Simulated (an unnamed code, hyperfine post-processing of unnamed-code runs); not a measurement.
# Hyperfine shifts in VOF2 from spin-polarised DFT, part 2 of 2

How far does V shift the 19F and 17O resonances of VOF2 at 298 K?

DFT, PBEsol+U, plane-wave PAW, default files, collinear spin, scalar-relativistic.

So far. Step 2 (All moments parallel): Spin density in the ab plane at fractional z = 0.000, with atoms of V and O within 0.2 Å of it.

In doubt: where a d or f shell is part filled, a hybrid can land on a higher state (unnamed code), so the values of those runs are not to be relied on.

## Step 3: Reversing single moments

Above the ordering point the moments are not free: their couplings set the Weiss constant, which scales every shift. Reversing one ion measures these couplings, and shows at once how much of each shift that ion sends.

Contents of input.yaml:

```yaml
crystal:
  lattice:
    - [1.87379998, 0.0, -5.9161137]
    - [0.0, -3.633212, 0.0]
    - [-4.93388271, 1.816606, 0.0]
  atoms:
    - { symbol: V, position: [0.0, 0.0, 0.0], spin: -0.8 }
    - { symbol: V, position: [0.5, 0.0, 0.0], spin: 0.8 }
    - { symbol: F, position: [0.1880799153, 0.8711605311, 0.7423210622] }
    - { symbol: F, position: [0.6880799153, 0.8711605311, 0.7423210622] }
    - { symbol: F, position: [0.3119200847, 0.1288394689, 0.2576789378] }
    - { symbol: F, position: [0.8119200847, 0.1288394689, 0.2576789378] }
    - { symbol: O, position: [0.0, 0.5, 0.0] }
    - { symbol: O, position: [0.5, 0.5, 0.0] }
magnetization:
  spin_polarized: true
kpoints:
  mp_grid: { grid: [4, 7, 7] }
scf:
  lower_state_search: "off"
  occupations: { method: fermi_dirac, width: 0.02 }
hamiltonian:
  xc: pbesol
  hubbard: [{ species: V, l: d, u_eff: 3.25 }]
output:
  efg:
    contact_densities: true
    quadrupole_moments_barn: { V: -0.052, O: -0.02558 }
  forces: false
```

Launch:

```bash
$ dft run input.yaml --threads 4 --pin off --max-ram 8192MiB --backend cpu --events-out ev --progress --plain --runs-dir out
```

What it wrote:

```text
[a pick of lines, long numbers rounded; other set-up, energy and force rows are left out]
[...]
atom   1  V  V_zz =    -4.511611   η = 0.7195   by run symmetry: allowed   C_q = +5.6727 MHz
[...]
atom   2  V  V_zz =    -4.511066   η = 0.7199   by run symmetry: allowed   C_q = +5.6720 MHz
[...]
atom   3  F  V_zz =    +8.161757   η = 0.8766   by run symmetry: allowed
[...]
atom   4  F  V_zz =    +8.161609   η = 0.8766   by run symmetry: allowed
[...]
atom   5  F  V_zz =    +8.161609   η = 0.8766   by run symmetry: allowed
[...]
atom   6  F  V_zz =    +8.161757   η = 0.8766   by run symmetry: allowed
[...]
atom   7  O  V_zz =    +1.049766   η = 0.5892   by run symmetry: allowed   C_q = -0.6493 MHz
[...]
atom   8  O  V_zz =    +1.049425   η = 0.5891   by run symmetry: allowed   C_q = -0.6491 MHz
[...]
Occupation matrices written to <dir>
```

The job ended after 39 s (4 threads of Arm Neoverse N1, shared host; peak memory 0.79 GiB).

The parallel state has -10093.1136 eV at zero smearing. Each flip reverses one ion with all its periodic images. It gives an energy and, by half the change of the contact field, the share of that set of ions in each shift at 298 K (ppm; atoms of one site can get unlike shares):

| atom reversed | energy (eV) | change (meV) | F | O |
| --- | --- | --- | --- | --- |
| V1 | -10093.0955 | 18.1 | -25 / -16 | -2890 / -201 |

In mean-field theory Θ = ΔE (S + 1) / (6 S k_B): Θ = 105 K. Couplings between an ion and its own images are missing, and in this cell images lie no farther than 1.2 times the shortest distance between magnetic ions, so couplings that may matter are lost and this Θ is not relied on. Θ = 0 is used for the shifts.

## Step 4: The ladder of functionals

Spin transfer to the ligands hangs on how far the functional delocalises the open shell, so other levels show how much the fields depend on it.

Contact fields (T) with all moments parallel; times on 4 threads of Arm Neoverse N1, shared host. PBE0 ran on a 3×5×5 mesh, against 4×7×7 for the first row. Each level takes the cutoff that its files ask for.

| level | moment (μB) | time | F | O |
| --- | --- | --- | --- | --- |
| PBEsol +U V 3.25 eV | 2.00 | 40 s | -0.0181 | -1.37 |
| PBEsol +U V 2 eV | 2.00 | 33 s | 0.0593 | -1.18 |
| r2SCAN | 2.00 | 83 s | 0.663 | -1.79 |
| PBE0 (in doubt) | 2.00 | 3.2 min | 0.153 | -1.63 |

## Step 5: Scaling to the paramagnet

The shift is δ = B · g μB (S + 1) / (3 k_B (T − Θ)) with g = 2; at 298 K and Θ = 0 K one tesla gives 2254 ppm. The anisotropy is a sum over point dipoles on the V ions, scaled alike; on atoms bound to V, spin in their own p shell adds an anisotropy that this leaves out.

| site | nucleus | δ_iso (ppm) | with the calculated Θ | reduced anisotropy (ppm) | asymmetry |
| --- | --- | --- | --- | --- | --- |
| F | 19F | -41 | -63 | -488 | 0.67 |
| O | 17O | -3090 | -4770 | 1330 | 0.18 |

The reduced anisotropy is δ_zz − δ_iso, with zz the principal value farthest from δ_iso. The Weiss constant adds its own doubt: exchange couplings from semilocal functionals with a U can miss even their sign, and a Θ lower by 100 K would lower every shift by 25 %.

19F MAS at 11.7 T (468.9 MHz), 30 kHz, 298 K; contact and dipolar shift alone, no orbital or quadrupolar part; lines under 1.5 % of the strongest are left out. Lines of the NMR spectrum (strongest = 100):

| position (ppm) | label | intensity |
| --- | --- | --- |
| -616.6 | F -9 | 2.9 |
| -552.6 | F -8 | 8.7 |
| -488.7 | F -7 | 21 |
| -424.7 | F -6 | 41 |
| -360.7 | F -5 | 56 |
| -296.7 | F -4 | 51 |
| -232.8 | F -3 | 48 |
| -168.8 | F -2 | 46 |
| -104.8 | F -1 | 69 |
| -40.8 | F centre | 86 |
| 23.2 | F +1 | 100 |
| 87.1 | F +2 | 90 |
| 151.1 | F +3 | 74 |
| 215.1 | F +4 | 75 |
| 279.1 | F +5 | 52 |
| 343.1 | F +6 | 24 |
| 407.0 | F +7 | 8.5 |
| 471.0 | F +8 | 2.5 |

17O MAS at 11.7 T (67.6 MHz), 30 kHz, 298 K; contact and dipolar shift alone, no orbital or quadrupolar part; lines under 1.5 % of the strongest are left out. NMR lines, with heights relative to the strongest:

| position (ppm) | label | intensity |
| --- | --- | --- |
| -4418.8 | O -3 | 2.7 |
| -3974.7 | O -2 | 20 |
| -3530.7 | O -1 | 100 |
| -3086.6 | O centre | 81 |
| -2642.6 | O +1 | 37 |
| -2198.5 | O +2 | 36 |
| -1754.4 | O +3 | 9.1 |
| -1310.4 | O +4 | 2.5 |

## Step 6: Outcome

| Property | Result |
| --- | --- |
| spin of V | 0.50 |
| Weiss constant, mean field (rough, not used) | 105 K |
| 19F contact shift at 298 K, Θ = 0 K | -41 ppm |
| 17O contact shift at 298 K, Θ = 0 K | -3090 ppm |

What this shows: At 298 K the V moments shift 19F on F by -41 ppm and 17O on O by -3090 ppm, scaled with a pure Curie law. No measured Weiss constant is at hand, and the one from single flips is too rough to scale with, so the shifts are given for a pure Curie law; each 30 K of Θ would move them by about 10 %. The calculated Θ of 105 K would multiply them by 1.55. Over the levels shown that keep the moment and carry no mark, the field at F runs from -0.0181 T (PBEsol +U V 3.25 eV) to 0.663 T (r2SCAN); among the sites in the table it changes sign at F. On F the levels differ even in sign, so neither size nor sign of that shift is settled. 2 further runs of this session (trial settings, or flips that did not finish) are not shown. All this holds only well above the ordering temperature and the strongest exchange, neither of which is computed. The orbital (chemical) shift and the pseudocontact shift from g anisotropy are not included. The moment is taken as spin only; V in this state can carry an orbital part, which tends to lower the real effective moment. For anions bound to the magnetic ion the point-dipole anisotropy lacks the spin in their own p orbitals, and their lines are broad and relax fast. On F and O total and valence fields differ by over a quarter of the total (by up to 2.3 times the total); that core part hangs on the functional and on the program's treatment of the cores, and where it exceeds the total neither size nor sign of the shift is settled. The dipole sum is for a spherical crystallite; bulk susceptibility, which broadens real lines, and quadrupolar couplings are left out.

[Logs are printed without paths, hosts, clocks, repeated set-up lines and the standing remarks that a program may print on its own settings, such as how far it seeks lower states.]

[Hosts, paths, dates, database ids (printed as entryN), source tags and the programs' standing remarks are cut or masked in the printed files.]
